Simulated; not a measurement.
Computed results, one entry a study.

```json
{"subject": "Ba2PrIrO6: spectral function in the small cell's zone", "lattice_ang": [[0.0, 4.2876, 4.2876], [4.2876, 0.0, 4.2876], [4.2876, 4.2876, 0.0]], "atoms": [["Ir", 0.5, 0.5, 0.5], ["Pr", 0.0, 0.0, 0.0], ["Ba", 0.75, 0.75, 0.75], ["Ba", 0.25, 0.25, 0.25], ["O", 0.2703, 0.7297, 0.7297], ["O", 0.2703, 0.7297, 0.2703], ["O", 0.7297, 0.2703, 0.2703], ["O", 0.7297, 0.7297, 0.2703], ["O", 0.2703, 0.2703, 0.7297], ["O", 0.7297, 0.2703, 0.7297]], "method": "DFT, LDA+U, plane-wave PAW, default files, scalar-relativistic", "program": "unnamed code", "settings": "cutoff 420 eV, 8×8×8 k-mesh, Fermi-Dirac occupations, smearing width 0.05 eV, collinear spin, photon energies (21.2, 150, 1486.7, 5414.7, 5950) eV, gaussian fwhm 0.1 eV, lorentzian fwhm at zero 0.1 eV, lorentzian slope 0.03 eV per eV, sample temperature 77 K, light unpolarised, analyser angle 45 deg from the beam (unpolarised) or the polarisation (linear), emission gaussian fwhm 0.8 eV, DOS k mesh 10×10×10, DOS method tetrahedron, spectral half width 0.05 eV, supercell matrix ([0, 1, 1], [1, 0, 1], [1, 1, 0]), primitive lattice ([4.287618, 0.0, 0.0], [0.0, 4.287618, 0.0], [0.0, 0.0, 4.287618]) Å, paw, starting moments 0.6 2 0 0 0 0 0 0 0 0 μB", "cost": "1 run, 8.9 min in all on 4 threads of AMD EPYC 9R45 (Zen 5), shared host (the runs of this entry)", "notes": "In doubt: warnings of the run leave room for a lower electronic state, so energies may not be the lowest and differences between runs may mislead; a part-filled 4f shell, where there is one, can sit in one of many states, so energies may not be the lowest and differences between runs may mislead; derivatives with an open 4f shell can jump between states, which bears on forces and vibrations. The run is spin-polarised, with a total moment of 0.10 μB a cell (absolute 3.92). The program’s warnings: filled band counts differ across k points, given moment on shells and look outside group. Band theory can’t give the multiplets or the screened and unscreened peaks that open f shells show in photoemission, so the f part is a rough guide. Spin–orbit coupling is left out, which matters for the heavy atoms here.", "results": {"least_gap_of_the_main_run_on_its_meshes_and_path": "under 0.05 eV or none", "weight_of_the_stored_levels_near_the_edges_6_ev_each_way_at_most_held_by_levels_of_under_half_a_state": "23 %, in 12.0 levels a point", "strongest_listed_peak_within_13_ev_of_the_zero_at_1486p7_ev": "11.9 eV binding, mostly Ba 5p", "strongest_listed_peak_within_13_ev_of_the_zero_at_21p2_ev": "2.5 eV binding, mostly O 2p", "ir_5d_centre_of_the_filled_part": "-4.94 eV (6.9 states an atom)"}}
```

[Logs are printed without paths, hosts, clocks, repeated set-up lines and the standing remarks that a program may print on its own settings, such as how far it seeks lower states.]

[Hosts, paths, dates, database ids (printed as entryN), source tags and the programs' standing remarks are cut or masked in the printed files.]

[Maps of the electrostatic potential energy from the program leave out the sawtooth potential of an applied field or a dipole correction, so their vacuum need not be flat; work functions include it.]
